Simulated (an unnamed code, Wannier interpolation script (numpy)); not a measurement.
# Strain and the Hall conductivities of Rh, part 2 of 2

Aim: follow the Hall conductivities of Rh as the cell is strained.

unnamed code; PBE, plane waves, spinors with spin–orbit coupling; Wannier interpolation.

So far, spin Hall conductivity: step 4 (sums over the zone) 1008; step 7 (Berry-phase sums) 812.

The database entry behind the starting cell differs from later determinations by our own check (an axis about 0.2 % short against later determinations), so it need not match the best structure at ambient conditions.

## (8) SCF on spinors, the unnamed code

Level of this step: PBE plane-wave DFT on spinors with spin-orbit coupling, PAW potentials (unnamed code).

The cell is changed (volume strain -0.060, counted from the unstrained cell), and the chain is run anew.

The cell differs from the one that the last finished run ended in (a 2.745 → 2.629 Å, b 2.745 → 2.629 Å, c 2.583 → 2.629 Å, α 61.9 → 60.0°, β 61.9 → 60.0°, γ 56.1 → 60.0°).

input.yaml reads:

```yaml
crystal:
  lattice:
    - [0.0, 1.8591075, 1.8591075]
    - [1.8591075, 0.0, 1.8591075]
    - [1.8591075, 1.8591075, 0.0]
  atoms:
    - { symbol: Rh, position: [0.0, 0.0, 0.0] }
kpoints:
  mp_grid: { grid: [10, 10, 10] }
  band_path:
    path:
      - [0.0, 0.0, 0.0]
      - [0.5, 0.0, 0.5]
      - [0.625, 0.25, 0.625]
      - [0.375, 0.375, 0.75]
      - [0.0, 0.0, 0.0]
      - [0.5, 0.5, 0.5]
    npoints: 15
scf:
  occupations: { method: fermi_dirac, width: 0.05 }
  n_extra_bands: 11
  max_iter: 120
hamiltonian:
  xc: pbe
magnetization:
  noncollinear: true
  spin_orbit: true
output:
  write_bands: true
  eigenvalues: true
checkpoint:
  write: ck
```

Started as:

```sh
> dft run input.yaml --threads 2 --pin off --max-ram 5120MiB --backend cpu --events-out ev --progress --plain --runs-dir out
```

Numbers of over 12 decimals in the logs are rounded to 6 here.

What it wrote:

```text
[...]
Crystal: 1 atoms, lattice volume = 12.851 Å³
Basis set: ecut = 420 eV, 259 PW (Γ)
Bands: 28, of which v1, the nominal top of the filled ones, is band 17 counted from 1 (16 counted from 0)
Symmetry: 48 space group operations + 48 with time reversal
[...]
k-points: 47 of 1000
Projection manifold: j_resolved (fully-relativistic pseudo-atomic orbitals)
[...]
k-point 0: bands = [... 13 lower, 20.8872, 21.1405, 21.1405, 23.3257, 23.3257, 23.3257, 23.3257, 40.1084, ... 7 higher]
  k-point 1: bands = [... 13 lower, 21.0301, 21.2618, 21.2618, 23.2169, 23.2169, 23.2616, 23.2616, 40.7303, ... 7 higher]
  k-point 2: bands = [... 13 lower, 21.2295, 21.5418, 21.5418, 23.1809, 23.1809, 23.3403, 23.3403, 41.2594, ... 7 higher]
  k-point 46: bands = [... 13 lower, 21.1858, 23.2997, 23.2997, 25.5310, 25.5310, 33.0778, 33.0778, 35.8229, ... 7 higher]
[key lines of the parts left out:]
SCF converged after 6 iterations
Magnetization: |M| = 0.0000 μB,  M = (+0.0000, +0.0000, +0.0000) μB
Free energy (F): -6404.615412 eV
Fermi energy:    24.450883 eV
```

The job ended after 3.5 s (2 threads of Arm Neoverse V1, shared host; peak memory 0.33 GiB; 6.6 s of CPU time).

Read from the output:

```
Fermi energy : 24.45 eV
```

The run, held to time reversal, converged; its Fermi energy lies at 24.45 eV on this program's zero.

## (9) Wannier functions

The Wannier step is made anew for this run.

Trial orbitals: Rh 5s, Rh 5p and Rh 4d (18 spinor functions). The windows are counted from the Fermi energy of the run before: outer to 45.4 eV above it, frozen to 3.0 eV.

input.yaml, the sections that differ from step 8:

```yaml
kpoints:
  mp_grid: { grid: [10, 10, 10] }
checkpoint:
  read: ck
output:
  wannier:
    kmesh: [6, 6, 6]
    projections:
      - { species: Rh, l: s, shell: 5 }
      - { species: Rh, l: p, shell: 5 }
      - { species: Rh, l: d, shell: 4 }
    seedname: w
    disentanglement: { window: [15.79, 69.8], frozen_window: [15.79, 27.45] }
# crystal, scf, hamiltonian, magnetization: as in step 8
```

What it wrote:

```text
[...]
Crystal: 1 atoms, lattice volume = 12.851 Å³
Basis set: ecut = 420 eV, 259 PW (Γ)
Bands: 28, of which v1, the nominal top of the filled ones, is band 17 counted from 1 (16 counted from 0)
Symmetry: 48 space group operations + 48 with time reversal
[...]
k-points: 47 of 1000
Projection manifold: j_resolved (fully-relativistic pseudo-atomic orbitals)
[...]
k-point 0: bands = [... 13 lower, 20.8872, 21.1406, 21.1406, 23.3257, 23.3257, 23.3257, 23.3257, 40.1084, ... 7 higher]
  k-point 1: bands = [... 13 lower, 21.0301, 21.2619, 21.2619, 23.2170, 23.2170, 23.2617, 23.2617, 40.7303, ... 7 higher]
  k-point 2: bands = [... 13 lower, 21.2295, 21.5418, 21.5418, 23.1809, 23.1809, 23.3403, 23.3403, 41.2594, ... 7 higher]
  k-point 46: bands = [... 13 lower, 21.1859, 23.2997, 23.2997, 25.5310, 25.5310, 33.0778, 33.0778, 35.8229, ... 7 higher]
[key lines of the parts left out:]
SCF converged after 2 iterations
Magnetization: |M| = 0.0000 μB,  M = (+0.0000, +0.0000, +0.0000) μB
Free energy (F): -6404.615412 eV
Fermi energy:    24.450936 eV
```

It took 10 s on 2 threads; peak memory 0.54 GiB.

The run wrote the overlaps, projections and energies for the next step.

## (10) Interpolation on dense meshes

The script again builds its own model from the overlaps and sums it.

berry.in reads:

```
seed = w
model = projections
fermi_energy = 24.45088
temperature = 300
threads = 2
electrons = 9
meshes = 36 36 36  78 78 78  120 120 120
reduce_mesh = true
outer_window = 15.79 68.28
frozen_window = 15.79 27.45
subspace_iterations = 15
spread_steps = 150
start = atomic
l_leaves_out = 2  # p shells of the metals
broadening = 0.1
bands_file = bands.tsv
path = 0 0 0  0.5 0 0.5  0.625 0.25 0.625  0.375 0.375 0.75  0 0 0  0.5 0.5 0.5
check_window = 1.5
```

Started as:

```sh
> python berry.py berry.in
```

What it wrote:

```text
Wannier interpolation of Berry-phase quantities

 bands 46, functions 18, k-points 216 (6 6 6), neighbours 8
 states in the outer window: 32 to 36; frozen: 10 to 12
 subspace: Omega_I = 13.7300 A^2 after 15 iterations; least singular value of the projections 2.66e-02; spread descent 15 steps; share on the trial orbitals 0.9902
 total spread 22.3286 A^2
   n      centre (A)                     spread (A^2)
   1    0.0000    0.0000    0.0000     1.6591
   2    0.0000    0.0000    0.0000     1.6591
   3    0.0000    0.0000    0.0000     2.0062
   4    0.0000    0.0000    0.0000     2.0062
   5    0.0000    0.0000    0.0000     2.0063
   6    0.0000    0.0000    0.0000     2.0063
[...]
sums are averaged over 96 operations of the point group (48 with time reversal)
 Fermi level of the model for 9 electrons at 300 K: 24.4142 eV (-37 meV from the typed one)

 bands on the path within 1.5 eV of the Fermi level: miss against the run's own, r.m.s. 16.5 meV, largest 115 meV (654 levels)
 model ready after 8 s

 anomalous Hall conductivity at the Fermi level (S/cm)
   mesh            T = 0: yz          zx          xy    |  T: yz          zx          xy       seconds   points summed
   36   36   36          0.0         0.0         0.0  |         0.0         0.0         0.0      14.7     46656
   78   78   78          0.0         0.0         0.0  |         0.0         0.0         0.0       5.9     18144
  120  120  120          0.0         0.0         0.0  |         0.0         0.0         0.0      17.3     55296
 mesh 36 36 36: spin Hall z:xy x:yz y:zx     878.3     878.3     878.3; orbital    4217.2    4217.2    4217.2; Nernst   0.000   0.000   0.000
 mesh 78 78 78: spin Hall z:xy x:yz y:zx     889.4     889.4     889.4; orbital    4213.2    4213.2    4213.2; Nernst   0.000   0.000   0.000
 mesh 120 120 120: spin Hall z:xy x:yz y:zx     908.4     908.4     908.4; orbital    4220.5    4220.5    4220.5; Nernst   0.000   0.000   0.000
 largest part removed by the averaging on the shifted mesh 36 36 36 (noise of model and mesh): ahc 0, shc 29, ohc 71

 at the Fermi level, T = 300 K: states below 9.000, density of states 1.142 /eV a cell
[...]
plasma energies xx yy zz (eV):   10.530   10.530   10.530
[...]
spin Hall conductivity ((hbar/e) S/cm); rows current, columns field
   x         0.0        0.0        0.0
             0.0        0.0      908.4
             0.0     -908.4        0.0
   y         0.0        0.0     -908.4
             0.0        0.0        0.0
           908.4        0.0        0.0
   z         0.0      908.4        0.0
          -908.4        0.0        0.0
             0.0        0.0        0.0
 orbital (atom-centred) Hall conductivity ((hbar/e) S/cm); rows current, columns field
   x         0.0        0.0        0.0
             0.0        0.0     4220.5
             0.0    -4220.5        0.0
   y         0.0        0.0    -4220.5
             0.0        0.0        0.0
          4220.5        0.0        0.0
   z         0.0     4220.5        0.0
         -4220.5        0.0        0.0
             0.0        0.0        0.0
[...]
done after 46 s
```

Wall time 46 s (2 threads); peak memory 0.33 GiB; 87 s of CPU time.

Counting electrons on the dense mesh moves the Fermi energy by -37 meV from the typed one; the mesh and smearing of the self-consistent run and the miss of the model all enter. All sums of the script use the moved value.

The model follows the run's bands within 1.5 eV of the Fermi energy to 16 meV r.m.s. and 115 meV at worst, inside the 50 and 400 meV that were set as limits.

On the meshes from coarse to fine the spin Hall component z:xy at 300 K reads 878, 889 and 908 (hbar/e) S/cm. The last step changes it by about 2 %, in the same direction as the step before and not much less, so it is still drifting.

## (11) Side by side

```
                 run  spin Hall conductivity ((hbar/e) S/cm)  miss along the path near the Fermi energy, r.m.s. (eV)  core-minutes
          unstrained                                    1008                                                  0.0241           1.9
 axial strain +0.080                                     812                                                  0.0161           2.6
volume strain -0.060                                     908                                                  0.0165           2.0
```

The runs together, line z:xy. The spin Hall conductivity, z:xy by shift of the Fermi energy, zero at the neutral filling; values in (hbar/e) S/cm:

```
shift of the Fermi energy (eV)  unstrained  axial strain +0.080  volume strain -0.060
                         -1.50        -180                 -363                  -134
                         -1.35        -135                 -367                  -147
                         -1.20        -175                 -440                  -304
                         -1.05        -281                 -644                  -135
                         -0.95        -120                 -624                 -42.1
                         -0.80        20.3                 -373                  56.1
                         -0.65         135                 -177                   152
                         -0.50         259                  5.6                   255
                         -0.35         370                  248                   344
                         -0.20         567                  496                   523
                         -0.05         872                  737                   788
                          0.00        1008                  812                   908
                          0.05        1152                  870                  1038
                          0.20        1464                  987                  1400
                          0.35        1401                 1007                  1398
                          0.50        1372                  770                  1294
                          0.65        1087                  722                  1284
                          0.80         810                  770                   981
                          0.95         555                  506                   722
                          1.05         403                  356                   564
                          1.20         300                  280                   358
                          1.35         255                  241                   286
                          1.50         221                  215                   247
```

The three components z:xy, x:yz and y:zx, in (ħ/e) S/cm:

```
                 run  z:xy  x:yz  y:zx
          unstrained  1008  1008  1008
 axial strain +0.080   812  1073   995
volume strain -0.060   908   908   908
```

## (12) Results

```
spin Hall conductivity z:xy, unstrained           : 1008 (hbar/e) S/cm
spin Hall conductivity z:xy, axial strain +0.080  : 812 (hbar/e) S/cm
spin Hall conductivity z:xy, volume strain -0.060 : 908 (hbar/e) S/cm
```

In words: The component that moves most, z:xy, spans 812 to 1008 (ħ/e) S/cm over the 3 runs whose values stand. Some of the Wannier steps also ran the program's own minimisation, which adds to their cost and isn't used in the sums. Axial strain changes the main axis by the stated share at fixed volume. Only the intrinsic part is computed; wherever there are carriers, scattering adds side-jump and skew parts of either sign.

[Logs and program files are shortened in this print: banners, set-up blocks, solver, clock and traceback lines can be left out without a mark of their own.]

[Logs are printed without paths, hosts, clocks, repeated set-up lines and the standing remarks that a program may print on its own settings, such as how far it seeks lower states.]

[Hosts, paths, dates, database ids (printed as entryN), source tags and the programs' standing remarks are cut or masked in the printed files.]

[Where a cell is said to come from a database of computed structures, the database is the Materials Project.]

[Lattice constants of own cells that a recipe calls measured were typed without a cited source.]
